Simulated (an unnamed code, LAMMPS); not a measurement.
**Charge trapping in glassy 68B2O3-32K2O (mol %) (83 atoms)**

Aim: add and remove one electron in glassy 68B2O3-32K2O (mol %) (83 atoms), with atoms held and relaxed, and read trapping energy and localisation.

Method: Kohn-Sham DFT, PBE, PAW (set soft_2), plane waves, in the unnamed code.

### 1. The starting structure

The cell holds 83 atoms: 26 B, 12 K and 45 O. Its edges and angles: a = 10.607 Å, b = 10.607 Å, c = 10.607 Å, α = 90.0°, β = 90.0°, γ = 90.0°. 83 atoms (26 B, 12 K, 45 O) placed at random at 2.19 g/cm³, melted at 3000 K for 20 ps at fixed volume with the Buckingham and Coulomb pair potential of Guillot and Sator (Geochim. Cosmochim. Acta 71, 1249 (2007)) with the boron terms of Wang et al. (J. Non-Cryst. Solids 498, 294 (2018)). Quenched from 3000 K to 300 K at 100 K/ps and fixed volume, held 10 ps at zero pressure, then minimised at fixed cell.

Limits known from the start: The quench rate of 100 K/ps is many orders above laboratory rates, so the cell is likely richer in defects and strain than a real sample. The network of bonds at the start is that of the classical potential that made the cell, and needn't be the one that DFT or experiment would give. Only the Γ point is sampled, in a cell whose shortest periodic width is 11 Å.

### 2. Single point at the start

A single point comes first, to see the forces before anything moves.

Contents of input.yaml:

```yaml
crystal:
  lattice:
    - [10.60674, 0.0, 0.0]
    - [0.0, 10.60674, 0.0]
    - [0.0, 0.0, 10.60674]
  atoms:
    - { symbol: B, position: [0.1977, 0.77919, 0.00063] }
    - { symbol: B, position: [0.07603, 0.45037, 0.27059] }
    - { symbol: B, position: [0.55641, 0.11637, 0.1846] }
    - { symbol: B, position: [0.83827, 0.4761, 0.16346] }
    - { symbol: B, position: [0.16656, 0.68997, 0.23755] }
    - { symbol: B, position: [0.69178, 0.68023, 0.11958] }
    - { symbol: B, position: [0.57506, 0.79194, 0.30825] }
    - { symbol: B, position: [0.27564, 0.01918, 0.04931] }
    - { symbol: B, position: [0.33293, 0.8438, 0.37111] }
    - { symbol: B, position: [0.49936, 0.37737, 0.79162] }
    - { symbol: B, position: [0.34333, 0.7122, 0.82224] }
    - { symbol: B, position: [0.05166, 0.19131, 0.88956] }
    - { symbol: B, position: [0.31795, 0.09084, 0.29382] }
    - { symbol: B, position: [0.67749, 0.01684, 0.69415] }
    - { symbol: B, position: [0.22024, 0.31004, 0.41626] }
    - { symbol: B, position: [0.64575, 0.7175, 0.68242] }
    - { symbol: B, position: [0.56145, 0.5977, 0.90018] }
    - { symbol: B, position: [0.73577, 0.93648, 0.45806] }
    - { symbol: B, position: [0.66928, 0.93394, 0.05278] }
    - { symbol: B, position: [0.37968, 0.22226, 0.95004] }
    - { symbol: B, position: [0.40722, 0.68951, 0.57372] }
    - { symbol: B, position: [0.38642, 0.44327, 0.56436] }
    - { symbol: B, position: [0.18768, 0.32097, 0.0667] }
    - { symbol: B, position: [0.50734, 0.90649, 0.85397] }
    - { symbol: B, position: [0.80138, 0.11172, 0.89816] }
    - { symbol: B, position: [0.69355, 0.28455, 0.05487] }
    - { symbol: K, position: [0.16177, 0.47305, 0.76214] }
    - { symbol: K, position: [0.95311, 0.17288, 0.55809] }
    - { symbol: K, position: [0.65382, 0.46647, 0.41693] }
    - { symbol: K, position: [0.41272, 0.52279, 0.18443] }
    - { symbol: K, position: [0.84883, 0.48437, 0.83708] }
    - { symbol: K, position: [0.96074, 0.90783, 0.17437] }
    - { symbol: K, position: [0.24496, 0.99393, 0.66467] }
    - { symbol: K, position: [0.44371, 0.11621, 0.56554] }
    - { symbol: K, position: [0.94804, 0.14583, 0.23337] }
    - { symbol: K, position: [0.90705, 0.80049, 0.87186] }
    - { symbol: K, position: [0.87994, 0.67746, 0.40557] }
    - { symbol: K, position: [0.07373, 0.79913, 0.5638] }
    - { symbol: O, position: [0.31238, 0.30851, 0.02543] }
    - { symbol: O, position: [0.10924, 0.37249, 0.38201] }
    - { symbol: O, position: [0.80804, 0.60124, 0.13731] }
    - { symbol: O, position: [0.09807, 0.25382, 0.99645] }
    - { symbol: O, position: [0.69507, 0.0046, 0.56434] }
    - { symbol: O, position: [0.33252, 0.67389, 0.6912] }
    - { symbol: O, position: [0.21732, 0.71837, 0.88595] }
    - { symbol: O, position: [0.45382, 0.26916, 0.85241] }
    - { symbol: O, position: [0.44717, 0.8183, 0.29561] }
    - { symbol: O, position: [0.76175, 0.37939, 0.11662] }
    - { symbol: O, position: [0.35355, 0.78848, 0.49656] }
    - { symbol: O, position: [0.21342, 0.9098, 0.01103] }
    - { symbol: O, position: [0.57572, 0.9584, 0.75343] }
    - { symbol: O, position: [0.42585, 0.6265, 0.89261] }
    - { symbol: O, position: [0.63003, 0.67677, 0.80693] }
    - { symbol: O, position: [0.25728, 0.20024, 0.35492] }
    - { symbol: O, position: [0.74481, 0.23033, 0.94672] }
    - { symbol: O, position: [0.55585, 0.9178, 0.97484] }
    - { symbol: O, position: [0.75905, 0.08838, 0.7678] }
    - { symbol: O, position: [0.45802, 0.40333, 0.66825] }
    - { symbol: O, position: [0.14917, 0.39908, 0.16351] }
    - { symbol: O, position: [0.29882, 0.36152, 0.50914] }
    - { symbol: O, position: [0.45218, 0.12032, 0.26394] }
    - { symbol: O, position: [0.39768, 0.83994, 0.82884] }
    - { symbol: O, position: [0.94044, 0.44516, 0.24054] }
    - { symbol: O, position: [0.11344, 0.58203, 0.28972] }
    - { symbol: O, position: [0.57447, 0.4625, 0.85744] }
    - { symbol: O, position: [0.16043, 0.7116, 0.10737] }
    - { symbol: O, position: [0.11457, 0.20631, 0.77654] }
    - { symbol: O, position: [0.22296, 0.78064, 0.31277] }
    - { symbol: O, position: [0.34639, 0.09562, 0.96729] }
    - { symbol: O, position: [0.25558, 0.06462, 0.17117] }
    - { symbol: O, position: [0.63063, 0.00939, 0.1654] }
    - { symbol: O, position: [0.76528, 0.74658, 0.63849] }
    - { symbol: O, position: [0.59336, 0.22541, 0.11778] }
    - { symbol: O, position: [0.65231, 0.86085, 0.3902] }
    - { symbol: O, position: [0.40342, 0.56197, 0.51121] }
    - { symbol: O, position: [0.72159, 0.81063, 0.0857] }
    - { symbol: O, position: [0.76253, 0.00861, 0.9811] }
    - { symbol: O, position: [0.61371, 0.61818, 0.02476] }
    - { symbol: O, position: [0.54011, 0.71414, 0.60449] }
    - { symbol: O, position: [0.30991, 0.98023, 0.37561] }
    - { symbol: O, position: [0.62645, 0.68791, 0.24432] }
    - { symbol: O, position: [0.85981, 0.95186, 0.41945] }
    - { symbol: O, position: [0.93991, 0.12399, 0.89906] }
kpoints:
  mp_grid: { grid: [1, 1, 1] }
hamiltonian:
  xc: pbe
scf:
  occupations: { method: gaussian, width: 0.025 }
output:
  forces: true
```

Command:

```bash
$ dft run input.yaml --threads 4 --pin off --max-ram 8192MiB --backend cpu --events-out ev --progress --plain --runs-dir out
```

Numbers of over 12 decimals in the logs are rounded to 6 here.

What it wrote:

```text
[...]
Pseudopotentials: kind: paw
Pseudopotential: B, paw, valence charge 3, recommended cutoff 420 eV (normal), B.paw
Pseudopotential: K, paw, valence charge 9, recommended cutoff 420 eV (normal), K.paw
Pseudopotential: O, paw, valence charge 6, recommended cutoff 420 eV (normal), O.paw
[... 5 lines on functional and potentials left out ...]
Crystal: 83 atoms, lattice volume = 1193.289 Å³
Basis set: ecut = 420 eV, 23439 PW (Γ), exchange–correlation on 144×144×144 points (8 copies of the dense FFT grid, shifted against one another)
Bands: 311, of which v1, the nominal top of the filled ones, is band 228 counted from 1 (227 counted from 0)
Symmetry: 1 space group operations
Space group: P1 (ITA 1), of the structure as read, at distance tolerance 1.1e-4 Å
k-points: 1
[... 7 lines on functional and potentials left out ...]
Initial density: superposition of atomic densities (neutral atoms: chi_scale 0, normalization atom), corrected by the library's trained network
Initial wavefunctions: pseudopotential atomic-orbital guess
[...]
SCF iter   1: F=—  HF=-48104.532022 eV  |F-HF|=—  |Δ(HF+E_count)|=         —  Δρ=5.66e-3  dr2=1.20e0  ethr=1.77e-3  ⟨swp⟩=7.0  Hψ=1422  notcnv=0  defer=69
preconditioner: auto → Resta (q_TF=auto, 2.324 Å⁻¹)  ε∞=3.2  [insulator: Δε(μ)=0.849 eV  Ē_g=15.033 eV  σ=0.025 eV  W_gap=1.00  n_scr=250 (ndim 8)  ℏωp=22.3 eV  f_vac=0.190  D(μ)=0.00/eV (n_scr^D=0)  ε∞_Penn≈3.2]
SCF iter   2: F=—  HF=-48104.288487 eV  |F-HF|=—  |Δ(HF+E_count)|=   2.44e-1  Δρ=3.01e-3  dr2=2.79e-1  ethr=2.64e-4  ⟨swp⟩=2.0  Hψ=534  notcnv=0  defer=79
SCF iter   3: F=—  HF=-48104.228506 eV  |F-HF|=—  |Δ(HF+E_count)|=   6.00e-2  Δρ=1.36e-3  dr2=7.42e-2  ethr=6.13e-5  ⟨swp⟩=3.0  Hψ=411  notcnv=0  defer=32
automatic band count: iteration 3 solves 264 bands in place of 311: the levels show a gap, and the empty bands left out lie too high to hold charge; the band table lists the bands solved (type scf.n_extra_bands for more)
SCF iter   4: F=—  HF=-48104.299054 eV  |F-HF|=—  |Δ(HF+E_count)|=   7.05e-2  Δρ=1.84e-2  dr2=9.61e0  ethr=1.63e-5  ⟨swp⟩=3.0  Hψ=411  notcnv=0  defer=32  recentre
SCF iter   5: F=—  HF=-48104.225500 eV  |F-HF|=—  |Δ(HF+E_count)|=   7.36e-2  Δρ=3.86e-3  dr2=4.22e-1  ethr=1.63e-5  ⟨swp⟩=4.0  Hψ=320  notcnv=0  defer=30
[...]
SCF iter  21: F=—  HF=-48104.223507 eV  |F-HF|=—  |Δ(HF+E_count)|=   1.42e-8  Δρ=4.89e-6  dr2=5.96e-7  ethr=2.33e-10  ⟨swp⟩=2.0  Hψ=411  notcnv=0  defer=30
SCF iter  22: F=-48104.223507 eV  HF=-48104.223507 eV  |F-HF|=3.30e-8  |Δ(HF+E_count)|=   2.62e-8  Δρ=1.47e-6  dr2=5.05e-8  ethr=2.19e-11  ⟨swp⟩=3.0  Hψ=772  notcnv=0
SCF 1 converged in 22 iterations: F = -48104.223507 eV  dr2 = 5.05e-8
[...]
SCF converged after 22 iterations
Free energy (F): -48104.223507 eV
Harris-Foulkes:  -48104.223507 eV  (|F-HF|=3.30e-8)
Internal energy: -48104.219573 eV  (E = F + TS)
E sigma→0 (E₀):  -48104.221540 eV
Entropy (-TS):   -0.003934 eV (-0.047 meV/atom)
Fermi energy:    4.519192 eV
--- Per-component energies (eV) ---
[...]
Σ components = -48104.223507   (vs F -48104.223507, Δ=0.00e0)
--- Forces (eV/Å), atoms counted from 1 ---
  atom   1  B      1.72100185     0.27013661     0.00771868
  atom   2  B      0.73292813     0.01029842    -1.62351195
  atom   3  B      0.10228508    -2.01869082    -0.53211133
  atom   4  B     -0.43954896     0.96125565    -0.70468779
[...]
atom  83  O      1.07603210    -0.19668063     0.32869635
  max |Σ_I F_I| component: 1.11e-4 eV/Å
```

Run time: 12 s. Hardware: 4 threads of Intel Xeon Platinum 8375C at 2.90GHz (Ice Lake), shared host; peak memory 1.4 GiB.

The r.m.s. force at the start is 1.1 eV/Å.

### 3. Relaxation

The atoms are relaxed in the fixed cell, aiming at the force tolerance of the input.

Contents of input.yaml:

```yaml
crystal:
  lattice:
    - [10.60674, 0.0, 0.0]
    - [0.0, 10.60674, 0.0]
    - [0.0, 0.0, 10.60674]
  atoms:
    [... the 83 atom lines of step 2 ...]
kpoints:
  mp_grid: { grid: [1, 1, 1] }
hamiltonian:
  xc: pbe
scf:
  occupations: { method: gaussian, width: 0.025 }
output:
  forces: true
relax:
  f_tol: 0.05
  max_steps: 120
```

What it wrote:

```text
[...]
Crystal: 83 atoms, lattice volume = 1193.289 Å³
Basis set: ecut = 420 eV, 23439 PW (Γ), exchange–correlation on 144×144×144 points (8 copies of the dense FFT grid, shifted against one another)
Bands: 311, of which v1, the nominal top of the filled ones, is band 228 counted from 1 (227 counted from 0)
Symmetry: 1 space group operations
[...]
k-points: 1
[...]
SCF iter   1: F=—  HF=-48104.532022 eV  |F-HF|=—  |Δ(HF+E_count)|=         —  Δρ=5.66e-3  dr2=1.20e0  ethr=1.77e-3  ⟨swp⟩=7.0  Hψ=1422  notcnv=0  defer=69
[...]
SCF iter  18: F=-48104.223504 eV  HF=-48104.223508 eV  |F-HF|=3.77e-6  |Δ(HF+E_count)|=   3.35e-5  Δρ=1.29e-5  dr2=4.46e-6  ethr=1.37e-8  ⟨swp⟩=2.0  Hψ=900  notcnv=0
SCF 1 converged in 18 iterations: F = -48104.223504 eV  dr2 = 4.46e-6
[...]
relax step   1: F+E_penalty+E_count = -48104.22350376 eV  Δ(F+E_penalty+E_count) = +0.000e0 eV  max|allowed force component| = 3.613e0 eV/Å  Δτ_max = 0.0000 Å  (18 SCF iters, dr2 threshold 6.25e-5 eV, accepted)
[...]
relax step   2: F+E_penalty+E_count = -48108.85974863 eV  Δ(F+E_penalty+E_count) = -4.636e0 eV  max|allowed force component| = 1.978e0 eV/Å  Δτ_max = 0.1935 Å  (8 SCF iters, dr2 threshold 1.00e-4 eV, accepted)
[...]
relax step   3: F+E_penalty+E_count = -48111.46187351 eV  Δ(F+E_penalty+E_count) = -2.602e0 eV  max|allowed force component| = 8.929e-1 eV/Å  Δτ_max = 0.1950 Å  (7 SCF iters, dr2 threshold 1.00e-4 eV, accepted)
relax step   4: F+E_penalty+E_count = -48112.71780540 eV  Δ(F+E_penalty+E_count) = -1.256e0 eV  max|allowed force component| = 6.917e-1 eV/Å  Δτ_max = 0.1923 Å  (7 SCF iters, dr2 threshold 1.00e-4 eV, accepted)
relax step   5: F+E_penalty+E_count = -48113.44010537 eV  Δ(F+E_penalty+E_count) = -7.223e-1 eV  max|allowed force component| = 1.142e0 eV/Å  Δτ_max = 0.1923 Å  (7 SCF iters, dr2 threshold 9.75e-5 eV, accepted)
relax step   6: F+E_penalty+E_count = -48114.02815424 eV  Δ(F+E_penalty+E_count) = -5.880e-1 eV  max|allowed force component| = 5.122e-1 eV/Å  Δτ_max = 0.1906 Å  (7 SCF iters, dr2 threshold 1.00e-4 eV, accepted)
relax step   7: F+E_penalty+E_count = -48114.40926467 eV  Δ(F+E_penalty+E_count) = -3.811e-1 eV  max|allowed force component| = 6.039e-1 eV/Å  Δτ_max = 0.1982 Å  (7 SCF iters, dr2 threshold 5.28e-5 eV, accepted)
relax step   8: F+E_penalty+E_count = -48114.65699829 eV  Δ(F+E_penalty+E_count) = -2.477e-1 eV  max|allowed force component| = 8.103e-1 eV/Å  Δτ_max = 0.1951 Å  (7 SCF iters, dr2 threshold 7.34e-5 eV, accepted)
relax step   9: F+E_penalty+E_count = -48114.87412458 eV  Δ(F+E_penalty+E_count) = -2.171e-1 eV  max|allowed force component| = 3.029e-1 eV/Å  Δτ_max = 0.1927 Å  (6 SCF iters, dr2 threshold 1.00e-4 eV, accepted)
relax step  10: F+E_penalty+E_count = -48115.04615195 eV  Δ(F+E_penalty+E_count) = -1.720e-1 eV  max|allowed force component| = 2.906e-1 eV/Å  Δτ_max = 0.1950 Å  (7 SCF iters, dr2 threshold 1.28e-5 eV, accepted)
relax step  11: F+E_penalty+E_count = -48115.20596457 eV  Δ(F+E_penalty+E_count) = -1.598e-1 eV  max|allowed force component| = 2.090e-1 eV/Å  Δτ_max = 0.2000 Å  (7 SCF iters, dr2 threshold 1.18e-5 eV, accepted)
relax step  12: F+E_penalty+E_count = -48115.31112855 eV  Δ(F+E_penalty+E_count) = -1.052e-1 eV  max|allowed force component| = 2.795e-1 eV/Å  Δτ_max = 0.1928 Å  (7 SCF iters, dr2 threshold 2.26e-5 eV, accepted)
relax step  13: F+E_penalty+E_count = -48115.38789580 eV  Δ(F+E_penalty+E_count) = -7.677e-2 eV  max|allowed force component| = 2.236e-1 eV/Å  Δτ_max = 0.1166 Å  (7 SCF iters, dr2 threshold 4.04e-5 eV, accepted)
relax step  14: F+E_penalty+E_count = -48115.46678740 eV  Δ(F+E_penalty+E_count) = -7.889e-2 eV  max|allowed force component| = 2.875e-1 eV/Å  Δτ_max = 0.1952 Å  (7 SCF iters, dr2 threshold 3.20e-5 eV, accepted)
relax step  15: F+E_penalty+E_count = -48115.52734442 eV  Δ(F+E_penalty+E_count) = -6.056e-2 eV  max|allowed force component| = 2.558e-1 eV/Å  Δτ_max = 0.1952 Å  (7 SCF iters, dr2 threshold 5.29e-5 eV, accepted)
relax step  16: F+E_penalty+E_count = -48115.58034994 eV  Δ(F+E_penalty+E_count) = -5.301e-2 eV  max|allowed force component| = 1.771e-1 eV/Å  Δτ_max = 0.2000 Å  (6 SCF iters, dr2 threshold 5.18e-5 eV, accepted)
relax step  17: F+E_penalty+E_count = -48115.62103332 eV  Δ(F+E_penalty+E_count) = -4.068e-2 eV  max|allowed force component| = 3.553e-1 eV/Å  Δτ_max = 0.1941 Å  (7 SCF iters, dr2 threshold 1.50e-5 eV, accepted)
relax step  18: F+E_penalty+E_count = -48115.65689949 eV  Δ(F+E_penalty+E_count) = -3.587e-2 eV  max|allowed force component| = 1.071e-1 eV/Å  Δτ_max = 0.2000 Å  (6 SCF iters, dr2 threshold 6.05e-5 eV, accepted)
relax step  19: F+E_penalty+E_count = -48115.67713994 eV  Δ(F+E_penalty+E_count) = -2.024e-2 eV  max|allowed force component| = 1.207e-1 eV/Å  Δτ_max = 0.1950 Å  (9 SCF iters, accepted)
relax step  20: F+E_penalty+E_count = -48115.69315017 eV  Δ(F+E_penalty+E_count) = -1.601e-2 eV  max|allowed force component| = 1.215e-1 eV/Å  Δτ_max = 0.1955 Å  (9 SCF iters, accepted)
relax step  21: F+E_penalty+E_count = -48115.69822445 eV  Δ(F+E_penalty+E_count) = -5.074e-3 eV  max|allowed force component| = 1.578e-1 eV/Å  Δτ_max = 0.1822 Å  (7 SCF iters, dr2 threshold 1.48e-5 eV, accepted)
relax step  22: F+E_penalty+E_count = -48115.70926071 eV  Δ(F+E_penalty+E_count) = -1.104e-2 eV  max|allowed force component| = 1.254e-1 eV/Å  Δτ_max = 0.0517 Å  (5 SCF iters, dr2 threshold 2.49e-5 eV, accepted)
relax step  23: F+E_penalty+E_count = -48115.71376933 eV  Δ(F+E_penalty+E_count) = -4.509e-3 eV  max|allowed force component| = 8.809e-2 eV/Å  Δτ_max = 0.0388 Å  (5 SCF iters, dr2 threshold 9.92e-6 eV, accepted)
relax step  24: F+E_penalty+E_count = -48115.64360749 eV  Δ(F+E_penalty+E_count) = +7.016e-2 eV  max|allowed force component| = 2.091e-1 eV/Å  Δτ_max = 0.2000 Å  (8 SCF iters, dr2 threshold 3.83e-6 eV, rejected (line search))
[...]
relax step  25: F+E_penalty+E_count = -48115.72181133 eV  Δ(F+E_penalty+E_count) = -8.042e-3 eV  max|allowed force component| = 4.297e-2 eV/Å  Δτ_max = 0.0987 Å  (9 SCF iters, accepted)
SCF converged after 9 iterations
Free energy (F): -48115.721811 eV
[...]
Internal energy: -48115.721811 eV  (E = F + TS)
E sigma→0 (E₀):  -48115.721811 eV
Fermi energy:    4.280137 eV
[...]
--- Forces (eV/Å), atoms counted from 1 ---
  atom   1  B     -0.00696510     0.00715156    -0.01197035
  atom   2  B     -0.00434420     0.00865380    -0.00303991
  atom   3  B     -0.01165654    -0.01133850     0.01132298
  atom   4  B      0.00590798     0.01217172    -0.00404926
  atom   5  B     -0.00322722     0.00021482    -0.00227029
  atom   6  B     -0.00832051    -0.00048934    -0.01176651
  atom   7  B     -0.00777390    -0.01409413     0.00721715
  atom   8  B      0.00816146    -0.00398671    -0.00767529
  atom   9  B      0.00031513    -0.01234854     0.00887706
  atom  10  B      0.00653222    -0.00361661     0.02371599
  atom  11  B     -0.01758933    -0.00769792    -0.01132085
  atom  12  B      0.00077798     0.01562334    -0.00432785
  atom  13  B     -0.01035429    -0.00891435     0.00009015
  atom  14  B      0.00845899     0.02246029    -0.00741778
[...]
atom  82  O     -0.00758984     0.00449728    -0.00745750
  atom  83  O      0.01731277     0.00157598     0.00429896
  max |Σ_I F_I| component: 4.34e-5 eV/Å
--- Relaxed structure (25 steps of the walk, 24 accepted, 0 SCFs on fresh bases) ---
  F+E_penalty+E_count = -48115.72181133 eV   max|allowed force component| = 4.297e-2 eV/Å
  atoms:
    - { symbol: B, position: [0.201140, 0.803401, -0.00435571] }
    - { symbol: B, position: [0.086992, 0.469612, 0.255353] }
    - { symbol: B, position: [0.571512, 0.092297, 0.187845] }
    - { symbol: B, position: [0.848454, 0.473364, 0.170368] }
[...]
- { symbol: O, position: [0.942047, 0.131574, 0.912952] }
```

It took 2.4 min on 4 threads; peak memory 1.4 GiB.

The relaxation converged after 25 steps, 11.5 eV below its start, with a largest force component of 0.043 eV/Å.

(Continued in part 2 of 4.)

[Logs are printed without paths, hosts, clocks, repeated set-up lines and the standing remarks that a program may print on its own settings, such as how far it seeks lower states.]

[Hosts, paths, dates, database ids (printed as entryN), source tags and the programs' standing remarks are cut or masked in the printed files.]
